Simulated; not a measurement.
# Charge state +1 of H_i (bond centre, by O) in YOF (R-3m), part 2 of 2

One charge state (+1) of a hydrogen interstitial in YOF (R-3m), run in a cell of 36 host atoms with 1 H put in.

Plane-wave PAW DFT, PBEsol and LDA; relaxation and single points of a defect supercell at fixed charge in a uniform background.

So far: The starting structure; Geometry, PBEsol.

## (2) Geometry, PBEsol (continued)

Level of this step: plane-wave PAW DFT, PBEsol; relaxation of all atoms of a defect supercell at fixed charge in a uniform background.

Step by step:

| step | energy less that of the first step (eV) | largest force component (eV/Å) |
| --- | --- | --- |
| 1 | 0.0000 | 27.7150 |
| 2 | -6.5905 | 11.4773 |
| 3 | -8.6452 | 2.6313 |
| 4 | -9.2955 | 0.9069 |
| 5 | -9.5460 | 0.7700 |
| 6 | -9.7214 | 0.8042 |
| 7 | -9.8699 | 1.0691 |
| 8 | -10.1116 | 0.9498 |
| 9 | -10.2273 | 1.5669 |
| 10 | -10.2600 | 1.0363 |
| 11 | -10.3288 | 0.6711 |
| 12 | -10.3416 | 0.2799 |
| 13 | -10.3487 | 0.0265 |
| 14 | -10.3487 | 0.0269 |

The atoms that moved most (Å, from the sites as typed, ahead of the random displacement, the mean shift of all atoms taken out):

| atom | dx | dy | dz | length |
| --- | --- | --- | --- | --- |
| H37 | 0.950 | -0.543 | -0.942 | 1.444 |
| O9 | 0.000 | 0.009 | -0.245 | 0.245 |
| Y8 | -0.142 | 0.062 | 0.031 | 0.158 |
| Y2 | 0.095 | 0.116 | 0.031 | 0.153 |
| Y26 | -0.067 | -0.130 | 0.032 | 0.149 |
| Y7 | -0.007 | 0.013 | 0.140 | 0.141 |
| O4 | -0.093 | -0.017 | -0.005 | 0.094 |
| F29 | -0.037 | 0.033 | 0.075 | 0.090 |

The relaxed structure:

```xyz
37
Lattice="-3.7742 6.5371 0.0000 -11.3226 0.0000 0.0000 -1.8871 1.0895 6.2730" Properties=species:S:1:pos:R:3 pbc="T T T"
Y    -1.9092    1.1047    1.4434
Y    -5.5710    3.3873    4.8978
O    -3.7987    2.2034    5.4599
O    -3.8719    2.1654    0.8420
F    -5.7194    3.2918    2.5150
F    -1.9132    1.1040    3.8562
Y    -5.6729    1.1059    1.5413
Y    -9.5825    3.3335    4.8974
O    -7.5536    2.1912    5.1759
O    -7.5221    2.1558    0.8400
F    -9.4342    3.3034    2.4558
F    -5.6693    1.1007    3.8288
Y    -9.4574    1.1050    1.4386
Y   -13.2729    3.2505    4.9059
O   -11.3682    2.2200    5.4643
O   -11.3621    2.1853    0.8932
F   -13.2735    3.2789    2.4602
F    -9.4702    1.1224    3.8621
Y    -3.7845    4.3945    1.4303
Y    -7.5892    6.5457    4.9035
O    -5.6606    5.5016    5.4598
O    -5.6979    5.4482    0.8715
F    -7.5765    6.5449    2.4838
F    -3.7864    4.3810    3.8517
Y    -7.5569    4.3921    1.4361
Y   -11.3942    6.4102    4.8983
O    -9.4911    5.4636    5.4577
O    -9.4840    5.5221    0.8459
F   -11.3649    6.5727    2.5214
F    -7.5732    4.3871    3.8765
Y   -11.3548    4.3701    1.4158
Y   -15.1308    6.5820    4.8942
O   -13.2486    5.4386    5.4490
O   -13.2296    5.4686    0.8783
F   -15.1357    6.5493    2.4719
F   -11.3555    4.3487    3.8323
H    -7.5469    2.1836    4.1950
```

The largest force component ends at 0.0269 eV/Å, within the tolerance of 0.03 eV/Å. The energy fell by 10.35 eV, counted from the randomly displaced start.

Neighbours of H37 at the end:

| atom | distance (Å) |
| --- | --- |
| O9 | 0.981 |
| F12 | 2.198 |
| F18 | 2.222 |
| F30 | 2.227 |
| Y26 | 2.416 |
| Y2 | 2.418 |
| Y8 | 2.441 |
| F5 | 2.718 |
| F29 | 2.723 |

## (3) Levels and charges at this geometry

The relaxed structure is kept and the sampling changed to a 2×2×2 shifted mesh. This run also reports how far each state near the gap is spread.

The sampling is now a 2×2×2 shifted mesh.

qp1.point/input.yaml

```yaml
crystal:
  checkpoint: "../qp1.relax.run"
  host: checkpoint
total_charge: 1
basis:
  ecutwfc: 420
  xc_grid: 2
hamiltonian:
  xc: pbesol
kpoints:
  mp_grid: { grid: [2, 2, 2], shift: [0.5, 0.5, 0.5] }
scf:
  occupations: { method: fermi_dirac, width: 0.01 }
  max_iter: 80
output:
  forces: true
  eigenvalues: true
  charged_corrections:
    epsilon: [3.57, 3.57, 3.31]
    static_epsilon: [13.25, 13.25, 12.58]
    defect_position: [0.280101, 0.520067, 0.819394]
  eigenstates: { localisation: true }
  populations: true
  band_densities: [{ bands: [v1, v1] }, { bands: [c1, c1] }]
  write_density: true
  write_potential: true
  volumetric_format: npy
checkpoint:
  read: "../qp1.relax.run"
  write: "../qp1.point.run"
  compress: false
  write_wavefunctions: false
  write_every: 100000
```

Run with:

```sh
$ dft run input.yaml --threads 2 --pin off --max-ram 3768MiB --backend cpu --events-out ev --progress --plain --runs-dir out
```

Numbers of over 12 decimals in the logs are rounded to 6 here.

Log:

```text
[...]
crystal.checkpoint: the structure is that of <dir>, a `relax` run, at its step 14: its result, under pbesol at a charge of 1 e; 37 atoms read, 0 with a starting moment; crystal.structure_sha256 for this input is
[...]
Crystal: 37 atoms, lattice volume = 464.305 Å³
Basis set: ecut = 420 eV, 9063 PW (Γ), exchange–correlation on 108×160×90 points (8 copies of the dense FFT grid, shifted against one another)
Bands: 181, of which v1, the nominal top of the filled ones, is band 144 counted from 1 (143 counted from 0)
Symmetry: 1 space group operations
[...]
k-points: 4 of 8 (time reversal used)
[...]
SCF iter   8: F=-61979.739769 eV  HF=-61979.739769 eV  |F-HF|=2.16e-8  |Δ(HF+E_count)|=   3.89e-8  Δρ=1.96e-6  dr2=1.52e-8  ethr=3.47e-11  ⟨swp⟩=8.0  Hψ=4509  notcnv=0
SCF 1 converged in 8 iterations: F = -61979.739769 eV  dr2 = 1.52e-8
[...]
SCF converged after 8 iterations
Free energy (F): -61979.739769 eV
[...]
Internal energy: -61979.739769 eV  (E = F + TS)
E sigma→0 (E₀):  -61979.739769 eV
Fermi energy:    10.851632 eV
[...]
--- Forces (eV/Å), atoms counted from 1 ---
  atom   1  Y     -0.12182464    -0.05953163     0.05730024
  atom   2  Y      0.07314950    -0.02561198    -0.02872667
  [... 4 atoms left out ...]
  atom   7  Y     -0.10485138    -0.04571129     0.05363442
  atom   8  Y      0.12448141     0.03022216    -0.11256653
  atom   9  O     -0.07520364    -0.05496789     0.10457589
  atom  10  O      0.11350182     0.06416156     0.01538492
  atom  11  F      0.04617079    -0.03168594     0.00842210
  [... 3 atoms left out ...]
  atom  15  O     -0.10240550    -0.09798154     0.02333199
  [... 2 atoms left out ...]
  atom  18  F     -0.05296223     0.02556074     0.00647404
  [... 8 atoms left out ...]
  atom  27  O     -0.05802532    -0.06999546     0.04554279
  [... 2 atoms left out ...]
  atom  30  F     -0.04025002     0.02814219     0.00353477
  [... 6 atoms left out ...]
  atom  37  H     -0.01209733     0.02643890    -0.06750252
  max |Σ_I F_I| component: 3.30e-5 eV/Å
[...]
F Makov-Payne    = n/a  (the rows are of the electrons' constant alone; dft place-levels tells what screens the charge)
[...]
--- Band table (eV) ---
[...]
[... further k-points left out ...]
--- Löwdin populations: 37 sites ---
  site symbol       q [e]
     0      Y      9.7930
     1      Y      9.8211
  [... 4 atoms left out ...]
     6      Y      9.7756
     7      Y      9.8205
     8      O      6.6208
     9      O      6.6549
    10      F      7.4411
  [... 3 atoms left out ...]
    14      O      6.6260
  [... 2 atoms left out ...]
    17      F      7.4474
  [... 8 atoms left out ...]
    26      O      6.6267
  [... 2 atoms left out ...]
    29      F      7.4521
  [... 6 atoms left out ...]
    36      H      0.6296
  spilling = 0.003047 (of n_electrons = 288.000000)
--- Band densities, each state counted as filled ---
  window                                       electrons  max residual (eV)  cut levels
  bands: [v1, v1]                               2.000000             2.0e-9           0
  bands: [c1, c1]                               2.000000             7.6e-5           0
```

Wall time 47 s (2 threads of Arm Neoverse V2, shared host); peak memory 1.2 GiB; 93 s of CPU time.

Under PBEsol at a 2×2×2 shifted mesh the largest force component on this structure is 0.16 eV/Å, so it isn't at rest in these settings.

From eigenstates.tsv, first k-point; energies on the run's zero. The participation number counts the atoms that a state is spread over, of 37; bands count from 0.

| spin | band | energy (eV) | occupation | participation | largest share on | share |
| --- | --- | --- | --- | --- | --- | --- |
| both | 138 | 7.939 | 2.00 | 13.0 | O34 | 0.14 |
| both | 139 | 8.002 | 2.00 | 13.1 | O3 | 0.13 |
| both | 140 | 8.040 | 2.00 | 10.2 | O34 | 0.16 |
| both | 141 | 8.084 | 2.00 | 12.8 | O16 | 0.13 |
| both | 142 | 8.114 | 2.00 | 7.8 | O16 | 0.27 |
| both | 143 | 8.258 | 2.00 | 11.3 | O16 | 0.17 |
| both | 144 | 13.485 | 0.00 | 27.5 | Y8 | 0.06 |
| both | 145 | 13.841 | 0.00 | 27.3 | Y26 | 0.06 |
| both | 146 | 13.922 | 0.00 | 28.9 | Y7 | 0.07 |
| both | 147 | 14.027 | 0.00 | 24.2 | H37 | 0.09 |
| both | 148 | 14.109 | 0.00 | 26.6 | Y7 | 0.08 |

Under PBEsol at the first k-point of a 2×2×2 shifted mesh, the highest filled state is spread over 11 of 37 atoms, and the lowest empty one, 5.23 eV above it, is spread over 28 of 37 atoms.

Valence electrons by atom (Löwdin), nearest atoms first, with the excess over far atoms of the same element, which can also hold differences between inequivalent host sites (the log counts sites from 0):

| atom | distance from the centre (Å) | electrons | excess |
| --- | --- | --- | --- |
| O9 | 1.08 | 6.621 | -0.012 |
| Y8 | 1.27 | 9.821 | 0.020 |
| H37 | 1.44 | 0.630 | - |
| O10 | 2.24 | 6.655 | 0.022 |
| F18 | 2.27 | 7.447 | 0.018 |
| F30 | 2.28 | 7.452 | 0.023 |
| Y7 | 2.88 | 9.776 | -0.025 |
| F11 | 2.90 | 7.441 | 0.012 |

Smooth density of the highest filled band in the ab plane at fractional z = 0.819, through the centre, with atoms of Y and O within 0.45 Å of it.

Ten steps, logarithmic in the rise over the least value, from '0' (0.00 × 1e-2 Å⁻³) to '9' (9.27 × 1e-2 Å⁻³), each cell a mean:
```
000002222101100011100
123323423323332122121
245654223125665421331
257887523325798752242
147998741003688986211
035898742001367997410
013567642100134676420
000123432100012333210
000002210000000001220
000002421111111111332
011211113223333421321
014542013204676753231
013665200103688885200
001355310001367776410
000123210000124444310
000000000000001111110
011001112100100121110
133311322202332122120
256653121204676421110
257997411104699852000
247888641002579874200
125799752101358996310
012467652100135786420
000124431000012455320
```
Columns run along a (7.5 Å), rows up along b (11.3 Å). Atoms in or near the plane, at fractional coordinates: Y at (0.39, 0.23), O at (0.19, 0.13), Y at (0.38, 0.59), O at (0.20, 0.46), Y at (0.37, 0.92), O at (0.19, 0.79), Y at (0.87, 0.25), O at (0.70, 0.12), Y at (0.85, 0.59), O at (0.69, 0.46), Y at (0.88, 0.91), O at (0.69, 0.80).

Smooth density of the lowest empty band in the ab plane at fractional z = 0.819, through the centre, with atoms of Y and O within 0.45 Å of it.

Ten steps, logarithmic in the rise over the least value, from '0' (0.08 × 1e-2 Å⁻³) to '9' (4.65 × 1e-2 Å⁻³), each cell a mean:
```
544567657765556776786
643467657775335786677
664146557665315665666
677756568865557876777
557867546775477976566
432467505676437752234
433246535777754665334
444566567888888767655
444567769988789987876
433356768987667997666
431134457765313566754
322223347876566667875
422454135665457754666
431143013454227973245
443210023444324776334
444443234444445666654
544566446654446776676
542357756765335786577
653046655666403565666
566656568866655666787
546766547875566775567
531456314676326652245
443235424566542453234
444555555666666545555
```
Columns run along a (7.5 Å), rows up along b (11.3 Å). Atoms in or near the plane, at fractional coordinates: Y at (0.39, 0.23), O at (0.19, 0.13), Y at (0.38, 0.59), O at (0.20, 0.46), Y at (0.37, 0.92), O at (0.19, 0.79), Y at (0.87, 0.25), O at (0.70, 0.12), Y at (0.85, 0.59), O at (0.69, 0.46), Y at (0.88, 0.91), O at (0.69, 0.80).

Electrostatic potential energy in the ab plane at fractional z = 0.819, through the centre, with atoms of Y and O within 0.45 Å of it. With pseudopotentials it is smooth inside the atoms' cores, unlike the true potential.

Values in eV, 13 rows by 16 columns, each cell a mean:
```
  9  12  10  -1 -29 -41 -31  -7   9  12  11   1 -24 -39 -30  -8
 -2   9   5   4  -6 -30 -40 -28   1   9   3   4  -4 -30 -41 -33
  5   9 -10 -26  -9   8   3   1   7   9 -14 -26  -6   8   2  -1
 12  12  12   4   1   8  11  12  12  12  10   2   1   9  11  12
 12  13  10   2 -19 -30 -20  -1  10  11   8  -7 -29 -29 -13   5
  6  11  10   7 -10 -37 -45 -34  -2  10   9   2 -22 -42 -43 -20
  6   4 -24 -28  -5   3  -7  -9   2   7 -15 -20  -2   0  -8  -4
 12  12   3 -15 -12  10  12  11  12  12   8  -6  -3  11  12  12
 12  13  11   7   0  -2   4  10  12  13  10   3  -8 -10   0   9
  6  12  12   5 -19 -41 -38 -18   5  12  11   2 -26 -45 -41 -19
 -1   8  -5  -5   0 -19 -36 -34  -8   7  -3  -4   1 -15 -29 -24
  9  11  -2 -20 -10  10   6   3   6  10  -2 -21 -12  10   9   8
 13  12  11   6   0   3   8  11  12  12  11   7   2   4   9  12
```
Columns run along a (7.5 Å; values clipped at the 3rd and 97th percentile), rows up along b (11.3 Å). Atoms in or near the plane, at fractional coordinates: Y at (0.39, 0.23), O at (0.19, 0.13), Y at (0.38, 0.59), O at (0.20, 0.46), Y at (0.37, 0.92), O at (0.19, 0.79), Y at (0.87, 0.25), O at (0.70, 0.12), Y at (0.85, 0.59), O at (0.69, 0.46), Y at (0.88, 0.91), O at (0.69, 0.80).

## (4) Single point, LDA

LDA on the same structure is run to see how far the result rests on the functional, though not on the errors that semilocal functionals share; the sampling changes too, to the zone centre alone, so differences hold both changes. This run also reports how far each state near the gap is spread.

The sampling is now the zone centre alone.

qp1.lda/input.yaml, as its differences from qp1.point/input.yaml of step 3:

```diff
@@ -8,5 +8,5 @@
 hamiltonian:
-  xc: pbesol
+  xc: lda
 kpoints:
-  mp_grid: { grid: [2, 2, 2], shift: [0.5, 0.5, 0.5] }
+  mp_grid: { grid: [1, 1, 1] }
 scf:
@@ -28,4 +28,3 @@
 checkpoint:
-  read: "../qp1.relax.run"
-  write: "../qp1.point.run"
+  write: "../qp1.lda.run"
   compress: false
```

Log:

```text
[...]
Crystal: 37 atoms, lattice volume = 464.305 Å³
Basis set: ecut = 420 eV, 9063 PW (Γ), exchange–correlation on 108×160×90 points (8 copies of the dense FFT grid, shifted against one another)
Bands: 181, of which v1, the nominal top of the filled ones, is band 144 counted from 1 (143 counted from 0)
Symmetry: 1 space group operations
[...]
k-points: 1
[...]
SCF iter   1: F=—  HF=-61240.351601 eV  |F-HF|=—  |Δ(HF+E_count)|=         —  Δρ=1.22e-2  dr2=6.10e-1  ethr=1.77e-3  ⟨swp⟩=5.0  Hψ=607  notcnv=0  defer=17
[...]
SCF iter   9: F=-61240.182364 eV  HF=-61240.182364 eV  |F-HF|=5.54e-8  |Δ(HF+E_count)|=   1.90e-8  Δρ=4.70e-6  dr2=8.20e-8  ethr=3.47e-11  ⟨swp⟩=18.0  Hψ=1375  notcnv=0
SCF 1 converged in 9 iterations: F = -61240.182364 eV  dr2 = 8.20e-8
[...]
SCF converged after 9 iterations
Free energy (F): -61240.182364 eV
[...]
[... 2 atoms left out ...]
  atom  30  F      0.00454189    -0.01777188     0.00857352
  [... 6 atoms left out ...]
  atom  37  H      0.01729126     0.01095640    -0.06148392
  max |Σ_I F_I| component: 2.88e-5 eV/Å
[...]
--- Band table (eV) ---
[...]
--- Löwdin populations: 37 sites ---
  site symbol       q [e]
     0      Y      9.7770
     1      Y      9.8002
  [... 4 atoms left out ...]
     6      Y      9.7673
     7      Y      9.8141
     8      O      6.6233
     9      O      6.6646
    10      F      7.4424
  [... 3 atoms left out ...]
    14      O      6.6378
  [... 2 atoms left out ...]
    17      F      7.4477
  [... 8 atoms left out ...]
    26      O      6.6352
  [... 2 atoms left out ...]
    29      F      7.4513
  [... 6 atoms left out ...]
    36      H      0.6268
  spilling = 0.003262 (of n_electrons = 288.000000)
--- Band densities, each state counted as filled ---
  window                                       electrons  max residual (eV)  cut levels
  bands: [v1, v1]                               2.000000            8.5e-10           0
  bands: [c1, c1]                               2.000000             1.7e-4           0
[key lines of the parts left out:]
Fermi energy:    10.608031 eV
```

Elapsed: 6 s, on 2 threads; peak memory 0.56 GiB.

Under LDA at the zone centre alone the largest force component on this structure is 0.08 eV/Å.

Under LDA at the zone centre alone, the highest filled state is spread over 9 of 37 atoms, and the lowest empty one, 5.23 eV above it, is spread over 23 of 37 atoms.

Smooth density of the highest filled band in the ab plane at fractional z = 0.819, through the centre, with atoms of Y and O within 0.45 Å of it.

Values in Å⁻³, 13 rows by 16 columns, each cell a mean:
```
0.00 0.00 0.00 0.00 0.00 0.00 0.00 0.00 0.00 0.00 0.00 0.00 0.00 0.00 0.00 0.00
0.00 0.01 0.01 0.00 0.00 0.00 0.01 0.00 0.01 0.02 0.02 0.00 0.00 0.00 0.01 0.01
0.00 0.01 0.05 0.02 0.02 0.01 0.00 0.00 0.00 0.02 0.06 0.03 0.05 0.01 0.00 0.00
0.00 0.00 0.00 0.00 0.01 0.01 0.00 0.00 0.00 0.00 0.00 0.00 0.02 0.01 0.00 0.00
0.00 0.00 0.00 0.00 0.00 0.00 0.00 0.00 0.00 0.00 0.00 0.00 0.00 0.00 0.00 0.00
0.00 0.00 0.00 0.00 0.00 0.00 0.00 0.00 0.00 0.00 0.00 0.00 0.00 0.00 0.00 0.00
0.00 0.00 0.00 0.01 0.00 0.00 0.00 0.00 0.00 0.01 0.01 0.02 0.01 0.00 0.00 0.00
0.00 0.00 0.00 0.00 0.00 0.00 0.00 0.00 0.00 0.00 0.01 0.01 0.00 0.00 0.00 0.00
0.00 0.00 0.00 0.00 0.00 0.00 0.00 0.00 0.00 0.00 0.00 0.00 0.00 0.00 0.00 0.00
0.00 0.01 0.01 0.01 0.00 0.00 0.00 0.00 0.00 0.01 0.01 0.00 0.00 0.00 0.00 0.00
0.00 0.03 0.12 0.13 0.02 0.00 0.00 0.00 0.00 0.04 0.15 0.13 0.02 0.00 0.00 0.00
0.00 0.00 0.02 0.09 0.05 0.01 0.00 0.00 0.00 0.00 0.02 0.08 0.05 0.01 0.00 0.00
0.00 0.00 0.00 0.02 0.04 0.02 0.00 0.00 0.00 0.00 0.00 0.02 0.04 0.02 0.00 0.00
```
Columns run along a (7.5 Å), rows up along b (11.3 Å). Atoms in or near the plane, at fractional coordinates: Y at (0.39, 0.23), O at (0.19, 0.13), Y at (0.38, 0.59), O at (0.20, 0.46), Y at (0.37, 0.92), O at (0.19, 0.79), Y at (0.87, 0.25), O at (0.70, 0.12), Y at (0.85, 0.59), O at (0.69, 0.46), Y at (0.88, 0.91), O at (0.69, 0.80).

From the caveats of place-levels on the PBEsol run of this state at a 2×2×2 shifted mesh, each cut to its opening words:

- charge +1: how wide its charge is, is not read beside other atoms or cores, and a band state would take no correction
- charge +1: its displacements don't fall off away from the defect: farther atoms stand 0.023 Å off the host's places

## (5) Outcome

| Quantity | Value |
| --- | --- |
| charge | +1 |
| total moment | none, the run has no spin polarisation |
| energy gained in the first finished relaxation of this state as set up | 10.35 eV, from the start as set up |
| largest displacement from the places given at the start (PBEsol) | 1.44 Å |
| neighbours of H37 (PBEsol) | O 0.98, F 2.20, F 2.22, F 2.23, Y 2.42, Y 2.42, Y 2.44 Å |
| correction by place-levels, image charge and alignment (PBEsol) | 0.20 eV |
| highest filled state at the first k-point (PBEsol, 2×2×2 shifted mesh) | spread over 11 of 37 atoms |
| lowest empty state at the first k-point (PBEsol, 2×2×2 shifted mesh) | 5.23 eV above it, spread over 28 of 37 atoms |
| highest filled state at the first k-point (LDA, zone centre alone) | spread over 9 of 37 atoms |
| lowest empty state at the first k-point (LDA, zone centre alone) | 5.23 eV above it, spread over 23 of 37 atoms |

At charge +1 the cell relaxes by 10.35 eV from its start (a figure that depends in part on that start) in its first finished relaxation; after the last one (PBEsol) atoms stand up to 1.44 Å from the places given at the start; at the first k-point (PBEsol, 2×2×2 shifted mesh) the highest filled state is spread over 11 of 37 atoms and the lowest empty one lies 5.23 eV above it. place-levels (PBEsol) holds charge +1 at 0 μB, and puts (+1/0) at 4.53 eV above the valence top, with a gap of 4.95 eV. The energy fell by 10.349 eV from the randomly displaced start; against the sites as typed, H37 ends farthest off, by 1.44 Å, once the mean shift is taken out. H37 ends 1.44 Å from where it was put, so the defect's name tells the start alone. Under PBEsol at a 2×2×2 shifted mesh the largest force component on this structure is 0.16 eV/Å, so it isn't at rest in these settings. Limits (PBEsol results): the images are only 6.6 Å apart; PBEsol makes the gap too small and tends to spread out bound carriers; force components of up to 0.16 eV/Å remain in a run at the final settings.

[Logs are printed without paths, hosts, clocks, repeated set-up lines and the standing remarks that a program may print on its own settings, such as how far it seeks lower states.]

[Hosts, paths, dates, database ids (printed as entryN), source tags and the programs' standing remarks are cut or masked in the printed files.]

[A defect's name tells the site on which it was built; relaxed atoms can leave that site.]

[For some hosts the program warned that the k-mesh of the response run may be too coarse for force constants and the static dielectric constant; such warnings are not shown here.]
